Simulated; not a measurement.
# H_i (8-fold void) (+1) in a 72-atom cell of SiO2 (P3_121), part 2 of 2

Wanted: the geometry of H_i (8-fold void) at charge +1 in SiO2 (P3_121), and the states that it brings. We take a cell of 72 host atoms with 1 H put in.

Plane-wave PAW DFT, r2SCAN and PBEsol; relaxation and single points of a defect supercell at fixed charge in a uniform background.

So far. Step 2 (Relaxing the atoms, r2SCAN): Among the atoms that came to bonding distance: O54–H73 0.99 Å (from 2.26).

**3. Levels and charges at this geometry**

Level of this step: plane-wave PAW DFT, r2SCAN; single point of a charged defect supercell on the structure relaxed with r2SCAN.

Defect states can disperse in a cell of this size, so the energy is taken again at a 2×2×2 shifted mesh, on the relaxed structure. This run also reports how far each state near the gap is spread.

The sampling is now a 2×2×2 shifted mesh.

File qp1.point/input.yaml:

```yaml
crystal:
  checkpoint: "../qp1.relax.run"
  host: checkpoint
total_charge: 1
basis:
  ecutwfc: 500
  xc_grid: 2
hamiltonian:
  xc: r2scan
kpoints:
  mp_grid: { grid: [2, 2, 2], shift: [0.5, 0.5, 0.5] }
scf:
  occupations: { method: fermi_dirac, width: 0.01 }
  max_iter: 80
output:
  forces: true
  eigenvalues: true
  charged_corrections:
    epsilon: [2.49, 2.49, 2.52]
    static_epsilon: [4.62, 4.62, 4.85]
    defect_position: [1.0, 0.173454, 0.083333]
  eigenstates: { localisation: true }
  populations: true
  band_densities: [{ bands: [v1, v1] }, { bands: [c1, c1] }]
  write_density: true
  write_potential: true
  volumetric_format: npy
  elf: true
checkpoint:
  read: "../qp1.relax.run"
  write: "../qp1.point.run"
  compress: false
  write_wavefunctions: false
  write_every: 100000
```

On the command line:

```
$ dft run input.yaml --threads 4 --pin off --max-ram 7536MiB --backend cpu --events-out ev --progress --plain --runs-dir out
```

Numbers of over 12 decimals in the logs are rounded to 6 here.

The log of the run:

```text
[...]
crystal.checkpoint: the structure is that of <dir>, a `relax` run, at its step 15: its result, under r2scan at a charge of 1 e; 73 atoms read, 0 with a starting moment; crystal.structure_sha256 for this input is
[...]
Crystal: 73 atoms, lattice volume = 908.723 Å³
Basis set: ecut = 500 eV, 23025 PW (Γ), exchange–correlation on 144×144×160 points (8 copies of the dense FFT grid, shifted against one another)
Bands: 265, of which v1, the nominal top of the filled ones, is band 192 counted from 1 (191 counted from 0)
Symmetry: 1 space group operations
[...]
k-points: 4 of 8 (time reversal used)
[...]
Stability of the state it starts from, as read at its close in the unpolarized treatment: not read negative (Ritz values of 1 − χ₀K, real part plus size of imaginary part, from 0.97 to 1.2, by its mixing steps under no symmetry)
[...]
SCF iter   4: F=-42742.492620 eV  HF=-42742.492620 eV  |F-HF|=7.62e-9  |Δ(HF+E_count)|=   2.85e-8  Δρ=1.90e-6  dr2=2.83e-8  dr2_τ=1.78e-9  ethr=2.60e-11  ⟨swp⟩=11.5  Hψ=7372  notcnv=0
SCF 1 converged in 4 iterations: F = -42742.492620 eV  dr2 = 2.83e-8
[...]
SCF converged after 4 iterations
Free energy (F): -42742.492620 eV
[...]
Internal energy: -42742.492620 eV  (E = F + TS)
E sigma→0 (E₀):  -42742.492620 eV
Fermi energy:    5.492777 eV
[...]
--- Forces (eV/Å), atoms counted from 1 ---
  atom   1  Si    -0.00045358    -0.00045853     0.00255540
  atom   2  Si    -0.00214207    -0.00191323    -0.00501912
  [... 3 atoms left out ...]
  atom   6  O     -0.00008073     0.00775597     0.00103733
  atom   7  O     -0.00369527     0.00157792    -0.00510062
  [... 5 atoms left out ...]
  atom  13  O      0.00131050    -0.00158342     0.00264092
  [... 25 atoms left out ...]
  atom  39  Si    -0.00090956     0.00019681    -0.00046116
  [... 4 atoms left out ...]
  atom  44  O      0.00652850     0.00249534     0.00108175
  [... 9 atoms left out ...]
  atom  54  O      0.00115676     0.00015220     0.00287338
  [... 4 atoms left out ...]
  atom  59  O      0.00109050    -0.00173726    -0.00117243
  [... 13 atoms left out ...]
  atom  73  H      0.00080346    -0.00072887    -0.00232410
  max |Σ_I F_I| component: 3.18e-3 eV/Å
[...]
F Makov-Payne    = n/a  (the rows are of the electrons' constant alone; dft place-levels tells what screens the charge)
[...]
--- Band table (eV) ---
[...]
[... further k-points left out ...]
--- Löwdin populations: 73 sites ---
  site symbol       q [e]
     0     Si      2.1354
     1     Si      2.1342
  [... 3 atoms left out ...]
     5      O      6.8264
     6      O      6.8196
  [... 5 atoms left out ...]
    12      O      6.8140
  [... 25 atoms left out ...]
    38     Si      2.1329
  [... 4 atoms left out ...]
    43      O      6.8178
  [... 9 atoms left out ...]
    53      O      6.6647
  [... 4 atoms left out ...]
    58      O      6.8231
  [... 13 atoms left out ...]
    72      H      0.5695
  spilling = 0.013416 (of n_electrons = 384.000000)
--- Band densities, each state counted as filled ---
  window                                       electrons  max residual (eV)  cut levels
  bands: [v1, v1]                               2.000000             1.6e-9           0
  bands: [c1, c1]                               2.000000             1.9e-4           0
```

The job ended after 91 s (4 threads of Arm Neoverse V2, shared host; peak memory 5.3 GiB).

Under r2SCAN at a 2×2×2 shifted mesh the largest force component on this structure is 0.01 eV/Å.

From eigenstates.tsv, first k-point; energies on the run's zero. The participation number counts the atoms that a state is spread over, of 73; bands count from 0.

| spin | band | energy (eV) | occupation | participation | largest share on | share |
| --- | --- | --- | --- | --- | --- | --- |
| both | 186 | 1.970 | 2.00 | 39.8 | O23 | 0.05 |
| both | 187 | 1.992 | 2.00 | 33.7 | O27 | 0.06 |
| both | 188 | 2.022 | 2.00 | 29.0 | O32 | 0.07 |
| both | 189 | 2.049 | 2.00 | 32.4 | O4 | 0.06 |
| both | 190 | 2.103 | 2.00 | 29.5 | O50 | 0.07 |
| both | 191 | 2.123 | 2.00 | 27.0 | O24 | 0.07 |
| both | 192 | 9.194 | 0.00 | 29.1 | H73 | 0.12 |
| both | 193 | 9.881 | 0.00 | 46.8 | H73 | 0.07 |
| both | 194 | 10.181 | 0.00 | 50.8 | O18 | 0.04 |
| both | 195 | 10.377 | 0.00 | 53.9 | O45 | 0.03 |
| both | 196 | 10.777 | 0.00 | 51.4 | O27 | 0.04 |

Under r2SCAN at the first k-point of a 2×2×2 shifted mesh, the highest filled state is spread over 27 of 73 atoms, and the lowest empty one, 7.07 eV above it, is spread over 29 of 73 atoms.

Löwdin populations of the atoms near the centre, and their excess over far atoms of the same element, which can also hold differences between inequivalent host sites (the log counts sites from 0):

| atom | distance from the centre (Å) | electrons | excess |
| --- | --- | --- | --- |
| H73 | 1.52 | 0.569 | - |
| O6 | 2.06 | 6.826 | 0.007 |
| O54 | 2.07 | 6.665 | -0.155 |
| O59 | 2.30 | 6.823 | 0.004 |
| O7 | 2.33 | 6.820 | 0.000 |
| O13 | 2.35 | 6.814 | -0.005 |
| O44 | 2.41 | 6.818 | -0.002 |
| Si1 | 2.55 | 2.135 | 0.004 |

Smooth density of the highest filled band in the bc plane at fractional x = 0.000, through the centre, with atoms of Si and H within 0.45 Å of it.

Ten steps, logarithmic in the rise over the least value, from '_' (0.00 × 1e-2 Å⁻³) to '@' (2.80 × 1e-2 Å⁻³), each cell a mean:
```
__________________________________......==##@@@@##==..__
________________________________....::..::++####**==::__
________________________________......::__..::====--::__
__________________________________......__..::--::..____
____________________________....::--::..____..----::..__
______________..........____..::--==--::....--++**==::..
______________..::--::..______..::--::::::==******==::..
______________....::..__________........::==****==::..__
________________________________________..::----::..____
__________________________......____________..__________
__________________..______....__________..::----::..____
______________..::--::..______________..--++****==::..__
______....__..::==++==::..________......==##%%%%**==--..
____..::::....::==++==--..______..::::..--++**####**==::
__..::::--::......::--::..______..::::::__..::**##++--..
____........____........__________......____..::--::..__
__________________________________......__..--++++==::..
__________________::::..________....::..::====**##**==::
________________..====::..______........++##@@%%**++--..
________________..----::______________::++##@@%%**--..__
__________________....________________..--++****==::____
__________________________________________..::....______
________________________________________..--====--..____
______________________________________..--**##%%**==..__
```
Columns run along b (9.8 Å), rows up along c (10.8 Å). Atoms in or near the plane, at fractional coordinates: Si at (0.23, 0.33), Si at (0.23, 0.83), Si at (0.73, 0.33), Si at (0.73, 0.84), H at (0.31, 0.03).

Smooth density of the lowest empty band in the bc plane at fractional x = 0.000, through the centre, with atoms of Si and H within 0.45 Å of it.

Values in units of 1e-2 Å⁻³, 13 rows by 16 columns, each cell a mean:
```
0.2 0.3 0.5 0.6 0.4 1.1 0.1 0.4 0.3 0.2 0.1 0.1 0.0 0.1 0.0 0.1
0.2 0.3 0.6 0.9 1.6 1.0 0.5 0.4 0.2 0.1 0.1 0.1 0.1 0.0 0.1 0.2
0.3 0.3 0.6 0.5 0.6 0.5 0.2 0.2 0.2 0.1 0.1 0.1 0.0 0.0 0.1 0.2
0.2 0.3 0.4 0.4 0.1 0.3 0.0 0.1 0.1 0.1 0.1 0.1 0.0 0.0 0.0 0.1
0.1 0.2 0.3 0.3 0.2 0.1 0.2 0.1 0.1 0.1 0.1 0.1 0.1 0.0 0.1 0.1
0.1 0.2 0.3 0.3 0.2 0.2 0.2 0.1 0.1 0.1 0.1 0.1 0.1 0.1 0.1 0.1
0.1 0.1 0.2 0.2 0.1 0.0 0.0 0.1 0.1 0.1 0.1 0.1 0.0 0.0 0.0 0.1
0.1 0.1 0.1 0.1 0.0 0.1 0.0 0.1 0.1 0.1 0.1 0.1 0.0 0.0 0.0 0.1
0.1 0.1 0.2 0.1 0.3 0.4 0.2 0.2 0.1 0.1 0.1 0.1 0.1 0.1 0.1 0.1
0.1 0.1 0.2 0.2 0.2 0.2 0.1 0.2 0.2 0.1 0.1 0.1 0.0 0.0 0.0 0.1
0.2 0.2 0.4 0.3 0.3 0.5 0.1 0.3 0.2 0.2 0.1 0.1 0.0 0.0 0.0 0.1
0.2 0.4 0.8 1.4 2.3 2.8 1.6 0.8 0.4 0.2 0.2 0.2 0.1 0.1 0.1 0.1
0.2 0.4 0.9 1.5 3.3 4.9 1.7 0.8 0.4 0.3 0.2 0.2 0.1 0.0 0.1 0.1
```
Columns run along b (9.8 Å), rows up along c (10.8 Å). Atoms in or near the plane, at fractional coordinates: Si at (0.23, 0.33), Si at (0.23, 0.83), Si at (0.73, 0.33), Si at (0.73, 0.84), H at (0.31, 0.03).

Electrostatic potential energy in the bc plane at fractional x = 0.000, through the centre, with atoms of Si and H within 0.45 Å of it. With pseudopotentials it is smooth inside the atoms' cores, unlike the true potential.

Values in eV, 13 rows by 16 columns, each cell a mean:
```
 10   9   6   2  -4 -10   6   9  10  10   7   4   1  -6   9  11
 10   7  -9 -35 -28  -1   8  10  10   8  -7 -35 -30  -2   9  11
 10   7 -11 -38 -31  -3   8  10  10   8  -8 -36 -31  -2   9  11
 10   9   6   1   1  -6   7  11  11  10   7   3   1  -6   9  11
 11  10   9   9   9   9  10  10  11  11  10  10  10  10  10  11
 11  11  10  10  10  10  10  10  11  11  10  10  10  10  10  11
 11  10   9   9   9   6   9  11  11  10   9   9   8   4  10  11
 11   9   4  -8  -7  -9   7  11  11   9   3 -11 -10  -6   8  11
 10   7 -12 -44 -40  -4   8  11  11   7 -12 -44 -40  -4   9  11
 11   9   0 -19 -17  -2   9  10  10   9   1 -16 -14  -5   8  11
 11  10   9   7   2  -2   9  10  10  10   9   8   6   2   9  11
 11  10   9   8   6   4   8  10  10  10  10  10  10  10  10  11
 11  10   9   7  -7 -24   5   9  10  10  10  10  10  10  10  11
```
Columns run along b (9.8 Å; values clipped at the 3rd and 97th percentile), rows up along c (10.8 Å). Atoms in or near the plane, at fractional coordinates: Si at (0.23, 0.33), Si at (0.23, 0.83), Si at (0.73, 0.33), Si at (0.73, 0.84), H at (0.31, 0.03).

**4. Single point, PBEsol**

PBEsol on the same structure is run to see how far the result rests on the functional, though not on the errors that semilocal functionals share; the sampling changes too, to one point at (¼, ¼, ¼), so differences hold both changes.

The sampling is now one point at (¼, ¼, ¼).

File qp1.pbesol/input.yaml:

```yaml
crystal:
  checkpoint: "../qp1.relax.run"
  host: checkpoint
total_charge: 1
basis:
  ecutwfc: 420
  xc_grid: 2
hamiltonian:
  xc: pbesol
kpoints:
  mp_grid: { grid: [1, 1, 1], shift: [0.25, 0.25, 0.25] }
scf:
  occupations: { method: fermi_dirac, width: 0.01 }
  max_iter: 80
output:
  forces: true
  eigenvalues: true
  charged_corrections:
    epsilon: [2.49, 2.49, 2.52]
    static_epsilon: [4.62, 4.62, 4.85]
    defect_position: [1.0, 0.173454, 0.083333]
checkpoint:
  write: "../qp1.pbesol.run"
  compress: false
  write_wavefunctions: false
  write_every: 100000
```

The log of the run:

```text
[...]
Crystal: 73 atoms, lattice volume = 908.723 Å³
Basis set: ecut = 420 eV, 17845 PW (Γ), exchange–correlation on 144×144×150 points (8 copies of the dense FFT grid, shifted against one another)
Bands: 265, of which v1, the nominal top of the filled ones, is band 192 counted from 1 (191 counted from 0)
Symmetry: 1 space group operations
[...]
k-points: 1
[...]
SCF iter   1: F=—  HF=-41938.873880 eV  |F-HF|=—  |Δ(HF+E_count)|=         —  Δρ=7.24e-3  dr2=3.75e-1  ethr=1.77e-3  ⟨swp⟩=7.0  Hψ=1277  notcnv=0  defer=32
[...]
SCF iter   3: F=—  HF=-41938.778333 eV  |F-HF|=—  |Δ(HF+E_count)|=   4.32e-4  Δρ=5.90e-4  dr2=3.39e-3  ethr=2.51e-6  ⟨swp⟩=2.0  Hψ=344  notcnv=0  defer=26
[...]
SCF converged after 8 iterations
Free energy (F): -41938.777445 eV
[...]
Internal energy: -41938.777445 eV  (E = F + TS)
E sigma→0 (E₀):  -41938.777445 eV
Fermi energy:    5.635308 eV
[...]
--- Forces (eV/Å), atoms counted from 1 ---
  atom   1  Si    -0.00891204    -0.02163067     0.00061374
  atom   2  Si    -0.02091324     0.01935819    -0.00118611
  [... 3 atoms left out ...]
  atom   6  O     -0.14961348    -0.03125133    -0.16963600
  atom   7  O     -0.14927512    -0.02102849     0.08109192
  [... 5 atoms left out ...]
  atom  13  O      0.08599105    -0.11733173    -0.02388834
  [... 25 atoms left out ...]
  atom  39  Si     0.02720784     0.00133541    -0.01300381
  [... 4 atoms left out ...]
  atom  44  O      0.07471428    -0.10169352     0.08685872
  [... 9 atoms left out ...]
  atom  54  O     -0.23716755    -0.08035001    -0.39178494
  [... 4 atoms left out ...]
  atom  59  O      0.08652883     0.12278462    -0.08380158
  [... 13 atoms left out ...]
  atom  73  H      0.32980264     0.15933059     0.51921289
  max |Σ_I F_I| component: 1.96e-5 eV/Å
[...]
--- Band table (eV) ---
[...]
```

Elapsed: 14 s, on 4 threads; peak memory 1.5 GiB; 54 s of CPU time.

Under PBEsol at one point at (¼, ¼, ¼) the largest force component on this structure is 0.52 eV/Å, so it isn't at rest in these settings. Filled and empty levels lie 6.29 eV apart, against 7.07 eV under r2SCAN at the same k-points.

From the caveats of place-levels on the r2SCAN run of this state at a 2×2×2 shifted mesh, each cut to its opening words:

- charge +1: it parts from the run at its places by a charge that spreads by about 2.5 Å along one vector (1.5 Å or more is wide), by its potential at epsilon [2.49, 2.49, [...]
- charge +1: its displacements don't fall off away from the defect: farther atoms stand 0.07 Å off the host's places

**5. What came out**

| Item | Value |
| --- | --- |
| charge | +1 |
| total moment | none, the run has no spin polarisation |
| energy gained in the first finished relaxation of this state as set up | 7.10 eV, from the start as set up |
| largest displacement from the places given at the start (r2SCAN) | 1.52 Å |
| neighbours of H73 (r2SCAN) | O 0.99, O 2.02, Si 2.24, Si 2.34, O 2.58, Si 2.63 Å |
| highest filled state at the first k-point | spread over 27 of 73 atoms |
| lowest empty state at the first k-point | 7.07 eV above it, spread over 29 of 73 atoms |

At charge +1 the cell relaxes by 7.10 eV from its start (a figure that depends in part on that start) in its first finished relaxation; after the last one (r2SCAN) atoms stand up to 1.52 Å from the places given at the start; at the first k-point the highest filled state is spread over 27 of 73 atoms and the lowest empty one lies 7.07 eV above it. place-levels (r2SCAN) holds charge +1 at 0 μB, and puts (+1/0) at 4.38 eV (no change of the lowest state) above the valence top, with a gap of 6.60 eV. The energy fell by 7.102 eV from the randomly displaced start; against the sites as typed, H73 ends farthest off, by 1.52 Å, once the mean shift is taken out. H73 ends 1.52 Å from where it was put, so the defect's name tells the start alone. Against a neutral run at the same places, place-levels reads the difference in charge as wide (2.49 Å where it is widest against the cell, wide from 1.48 Å); the carrier so read can be that of either run. Keep in mind: r2SCAN makes the gap too small and tends to spread out bound carriers.

[Logs are printed without paths, hosts, clocks, repeated set-up lines and the standing remarks that a program may print on its own settings, such as how far it seeks lower states.]

[Hosts, paths, dates, database ids (printed as entryN), source tags and the programs' standing remarks are cut or masked in the printed files.]

[A defect's name tells the site on which it was built; relaxed atoms can leave that site.]

[For some hosts the program warned that the k-mesh of the response run may be too coarse for force constants and the static dielectric constant; such warnings are not shown here.]
